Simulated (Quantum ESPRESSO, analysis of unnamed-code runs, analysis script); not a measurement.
Entries from a set of simulations; values are calculated unless marked as measured.

## V_O in Al2O3 (R-3c): levels at two cutoffs (Quantum ESPRESSO)

The cell holds 79 atoms: 32 Al and 47 O. Cell: a = 10.147 Å, b = 10.147 Å, c = 10.147 Å, α = 55.4°, β = 55.4°, γ = 55.4°. It derives from Al2O3 (space group R-3c). Nearest the centre at fractional (0.625, 0.278, 0.472): Al2 at 1.71 Å, Al41 at 1.72 Å, Al53 at 1.96 Å, Al52 at 1.96 Å, O16 at 2.47 Å, O79 at 2.48 Å, O18 at 2.58 Å, O57 at 2.58 Å.

* method: Quantum ESPRESSO plane-wave DFT, PBEsol, GBRV 1.5 PBEsol potentials; relaxation of all atoms of a defect supercell (and 2 further levels or steps)
* program: Quantum ESPRESSO 7.5 and analysis script
* settings of one run: k points one point (1/4, 1/4, 1/4), cutoff 367.354 eV, 193 bands, potential files O: o_pbesol_v1.2.uspp.F.UPF, Al: al_pbesol_v1.uspp.F.UPF, valence O: 6.0, Al: 3.0 e, potential kinds O: us, Al: us, strain -0.014 linear, eps taken at zero strain, pp set GBRV 1.5 PBEsol, ecut scale 0.6, cell from relaxed with Quantum ESPRESSO at this level in an earlier run
* cost: 6 runs, 67 min in all on 2 MPI ranks of Arm Neoverse V1, shared host (the runs of this entry)
* notes: The program’s warnings: negative rho. What this leaves open: one k-point off the zone centre stands for the whole zone; PBEsol makes the gap too small and tends to spread out bound carriers.
* difference in the gap: 0.092 eV
* largest difference in a level: 0.036 eV
* largest difference in a formation energy: 0.090 eV

The corrected levels differ by at most 0.036 eV, at (+1/0), the gaps by 0.092 eV and the formation energies by 0.090 eV. The cutoff of 27 Ry gives (+2/+1) at 2.18 and (+1/0) at 2.61 eV above the valence top, in a gap of 6.42 eV (charges 0 to +2 were run).

[Hosts, paths, dates, database ids (printed as entryN), source tags and the programs' standing remarks are cut or masked in the printed files.]
